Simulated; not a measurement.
**KI: convergence and level of theory in optics**

Aim: to see which settings the spectrum of KI depends on, and what each costs.

Main program and level: unnamed code; DFT, PBE, plane-wave PAW, default files, scalar-relativistic, independent-particle optical response without local fields.

## Step 1: Starting point

The structure is cubic, space group Fm-3m (No. 225). The conventional cell has a = 7.066 Å, b = 7.066 Å, c = 7.066 Å, α = 90.00°, β = 90.00°, γ = 90.00°. Nearest to I lie 6 K at 3.53 Å. Nearest to K lie 6 I at 3.53 Å. Farther neighbours and most contacts between anions are not listed.

## Step 2: Spectrum

With the density converged, the vertical transitions are summed over the zone.

File input.yaml:

```yaml
crystal:
  lattice:
    - [0.0, 3.532775, 3.532775]
    - [3.532775, 0.0, 3.532775]
    - [3.532775, 3.532775, 0.0]
  atoms:
    - { symbol: I, position: [0.5, 0.5, 0.5] }
    - { symbol: K, position: [0.0, 0.0, 0.0] }
kpoints:
  mp_grid: { grid: [6, 6, 6] }
scf:
  occupations: { method: fixed }
hamiltonian:
  xc: pbe
  pseudopotentials: { kind: paw }
output:
  optics:
    e_range: [0, 20]
    de: 0.05
    sigma: 0.1
    nscf_kmesh: { grid: [6, 6, 6] }
    bands: { spectra_wanted_up_to: 20 }
```

The run is started by

```sh
$ dft run input.yaml --threads 4 --pin off --max-ram 8192MiB --backend cpu --events-out ev --progress --plain --runs-dir out
```

Numbers of over 12 decimals in the logs are rounded to 6 here.

The program printed:

```text
[...]
Crystal: 2 atoms, lattice volume = 88.182 Å³
Basis set: ecut = 420 eV, 1759 PW (Γ)
Bands: 17, of which v1, the nominal top of the filled ones, is band 13 counted from 1 (12 counted from 0)
[...]
Space group: Fm-3m (ITA 225), of the structure as read, at distance tolerance 4.5e-5 Å
k-points: 16 of 216
[...]
preconditioner: auto → none  [insulator: Δε(μ)=3.960 eV  Ē_g=13.748 eV  n_scr=14 (ndim 8)  ℏωp=14.8 eV  f_vac=0.139  ε∞_Penn≈2.2]
[...]
SCF 1 converged in 9 iterations: F = -9053.689942 eV  dr2 = 6.41e-12
[...]
SCF converged after 9 iterations
Free energy (F): -9053.689942 eV
[...]
Fermi energy:    2.266727 eV
[...]
(head of the table of spectra)
# eps_inf(xx yy zz) = 3.239119 3.239119 3.239119
# eps_inf_bands = all
# eps_inf_summed_bands(xx yy zz) = 3.217264 3.217264 3.217264
# eps_inf_completed(xx yy zz) = 3.239119 3.239119 3.239119
# k_sum = mesh_cells
# eps2_relative_error = 0.0019
# eps_inf_relative_error = 0.0039
# f_sum_n_eff(xx yy zz) = 18.831717 18.831717 18.831717 of n_electrons = 26.000000
# f_sum_n_eff_momentum_only(xx yy zz) = 13.579106 13.579106 13.579106
# n_bands = 50
# n_bands_set_by = photon_energy
# valid_up_to_ev = 27.316886
# evaluated_top_ev = 74.100000
# all_electron_strengths = true
# band_completion = completed
# lanczos_steps = 5
# wanted_up_to_ev = 20.000000
# change_inside_cells = 0.0002 (estimated)
```

It took 4 s on 4 threads of Intel Xeon Platinum 8488C (Sapphire Rapids), shared host; peak memory 0.74 GiB; 14 s of CPU time.

This step gave:

* electronic dielectric constant ε∞, mean over x, y and z (by symmetry where fewer were run): 3.239
* absorption onset, first axis (α over 10⁴ cm⁻¹, or the direct gap if that lies higher): 3.968 eV
* main peak of Im epsilon, first axis: 7.732 eV
* centre of weight of the strongest loss peak in the window: 10.22 eV
* least direct gap on the mesh: 3.967 eV
* bands summed: 50
* spectra valid up to: 27.32 eV
* program's estimate of the k-sum error in Im epsilon: 0.19 %
* electrons in the f-sum: 18.83

The Im ε, any direction has structure finer than the step of the table below, so its rows give means over 1 eV, whole bins alone (the curve runs from 0 to 20 eV). Peaks (eV: height): 6.0: 6.63, 7.8: 6.82, 10.9: 1.47, 13.0: 1.77.

Table of Im ε, any direction by photon energy; means over each step:

| photon energy (eV) | Im ε, any direction |
| --- | --- |
| 3 | 0 |
| 4 | 0.245 |
| 5 | 1.30 |
| 6 | 5.69 |
| 7 | 3.98 |
| 8 | 4.76 |
| 9 | 2.81 |
| 10 | 0.649 |
| 11 | 0.908 |
| 12 | 0.631 |
| 13 | 1.45 |
| 14 | 0.521 |
| 15 | 0.298 |
| 16 | 0.304 |
| 17 | 0.310 |
| 18 | 0.570 |
| 19 | 0.755 |

## Step 3: Spin-orbit coupling

Does spin-orbit coupling matter here? It needs spinor wave functions, so it costs several times more.

This step: DFT, PBE, plane-wave PAW, default files, with spin-orbit coupling, independent-particle optical response without local fields.

Changes to input.yaml since step 2:

```diff
@@ -14,3 +14,6 @@
   xc: pbe
-  pseudopotentials: { kind: paw }
+  pseudopotentials: { kind: paw_fr }
+magnetization:
+  noncollinear: true
+  spin_orbit: true
 output:
```

The program printed:

```text
[...]
Crystal: 2 atoms, lattice volume = 88.182 Å³
Basis set: ecut = 420 eV, 1759 PW (Γ)
Bands: 34, of which v1, the nominal top of the filled ones, is band 26 counted from 1 (25 counted from 0)
[...]
k-points: 16 of 216
[...]
SCF 1 converged in 9 iterations: F = -9056.746622 eV  dr2 = 6.82e-12
[...]
SCF converged after 9 iterations
Magnetization: |M| = 0.0000 μB,  M = (+0.0000, +0.0000, +0.0000) μB
[...]
Free energy (F): -9056.746622 eV
[...]
Fermi energy:    2.586144 eV
[...]
(head of the table of spectra)
# eps_inf(xx yy zz) = 3.256779 3.256779 3.256779
# eps_inf_bands = all
# eps_inf_summed_bands(xx yy zz) = 3.234835 3.234835 3.234835
# eps_inf_completed(xx yy zz) = 3.256779 3.256779 3.256779
# k_sum = mesh_cells
# eps2_relative_error = 0.0012
# eps_inf_relative_error = 0.0039
# f_sum_n_eff(xx yy zz) = 18.818932 18.818932 18.818932 of n_electrons = 26.000000
# f_sum_n_eff_momentum_only(xx yy zz) = 13.571275 13.571275 13.571275
# n_bands = 100
# n_bands_set_by = photon_energy
# valid_up_to_ev = 27.034086
# evaluated_top_ev = 75.050000
# all_electron_strengths = true
# band_completion = completed
# lanczos_steps = 5
# wanted_up_to_ev = 20.000000
# change_inside_cells = 0.0002 (estimated)
```

It took 30 s on 4 threads; peak memory 1.5 GiB; 1.9 min of CPU time.

Read-outs, printed or worked out from the files:

| Property | Result |
| --- | --- |
| electronic dielectric constant ε∞, mean over x, y and z (by symmetry where fewer were run) | 3.257 |
| absorption onset, first axis (α over 10⁴ cm⁻¹, or the direct gap if that lies higher) | 3.674 eV |
| main peak of Im epsilon, first axis | 6.030 eV |
| centre of weight of the strongest loss peak in the window | 14.19 eV |
| photocurrent from vertical transitions in a film 500 nm thick on a perfect mirror (two passes), AM1.5G, no front reflection, all carriers collected | 0.1919 mA/cm² |
| least direct gap on the mesh | 3.646 eV |
| bands summed | 100 |
| spectra valid up to | 27.03 eV |
| program's estimate of the k-sum error in Im epsilon | 0.12 % |
| electrons in the f-sum | 18.82 |

The Im ε has structure finer than the step of the table below, so its rows give means over 0.5 eV, whole bins alone (the curve runs from 0 to 20 eV). Peaks (eV: height): base run 5.95: 6.63, 7.75: 6.82, 10.90: 1.47, 13.00: 1.77; spin-orbit coupling 6.05: 5.94, 7.45: 5.82, 12.50: 1.46.

The runs together. Table of Im ε by photon energy; means over each step:

| photon energy (eV) | base run | spin-orbit coupling |
| --- | --- | --- |
| 3.0 | 0 | 0 |
| 3.5 | 6.9e-6 | 0.0382 |
| 4.0 | 0.193 | 0.399 |
| 4.5 | 0.681 | 0.677 |
| 5.0 | 1.07 | 1.43 |
| 5.5 | 3.22 | 4.01 |
| 6.0 | 6.39 | 5.72 |
| 6.5 | 5.05 | 4.18 |
| 7.0 | 3.52 | 4.11 |
| 7.5 | 5.42 | 5.32 |
| 8.0 | 4.72 | 4.02 |
| 8.5 | 3.43 | 3.66 |
| 9.0 | 2.95 | 2.74 |
| 9.5 | 1.38 | 1.30 |
| 10.0 | 0.551 | 1.05 |
| 10.5 | 0.689 | 0.869 |
| 11.0 | 1.14 | 0.747 |
| 11.5 | 0.504 | 0.496 |
| 12.0 | 0.438 | 0.850 |
| 12.5 | 1.30 | 1.29 |
| 13.0 | 1.59 | 0.940 |
| 13.5 | 0.894 | 1.14 |
| 14.0 | 0.562 | 0.581 |
| 14.5 | 0.297 | 0.422 |
| 15.0 | 0.289 | 0.301 |
| 15.5 | 0.359 | 0.334 |
| 16.0 | 0.306 | 0.278 |
| 16.5 | 0.251 | 0.272 |
| 17.0 | 0.279 | 0.310 |
| 17.5 | 0.470 | 0.481 |
| 18.0 | 0.582 | 0.588 |
| 18.5 | 0.612 | 0.609 |
| 19.0 | 0.747 | 0.745 |
| 19.5 | 0.895 | 0.871 |

ε∞ goes from 3.24 to 3.26, the least direct gap goes from 3.97 to 3.65 eV, the onset goes from 3.97 to 3.67 eV and the main peak, at 7.73 eV before, now lies at 6.03 eV (another peak of like height takes the lead), at 7.5 times the base run's time.

## Step 4: Outcome

```yaml
electronic_dielectric_constant_eps_infinity_mean_over_x_y_and_z_by_symmetry_where_fewer_were_run_independent_particles: 3.24
absorption_onset_first_axis_alpha_over_1e4_cm_minus1_or_the_direct_gap_if_that_lies_higher: 3.97 eV
main_peak_of_im_epsilon_first_axis: 7.73 eV
centre_of_weight_of_the_strongest_loss_peak_in_the_window_first_axis: 10.2 eV
```

In words: ε∞ changes by under 1 % in “spin-orbit coupling”. Absorption passes 10⁴ cm⁻¹ from the direct gap on, 3.97 eV, in the ultraviolet, so the visible is passed. Excitons and phonon-assisted transitions are missing, and so are local fields; PBE gaps are as a rule too small, which pulls the onset down and ε∞ up. In the base run ε includes the program's bounded estimate of what the bands above those summed add. Spin-orbit coupling is left out of the base run although heavy atoms are present.

[Logs are printed without paths, hosts, clocks, repeated set-up lines and the standing remarks that a program may print on its own settings, such as how far it seeks lower states.]

[Hosts, paths, dates, database ids (printed as entryN), source tags and the programs' standing remarks are cut or masked in the printed files.]
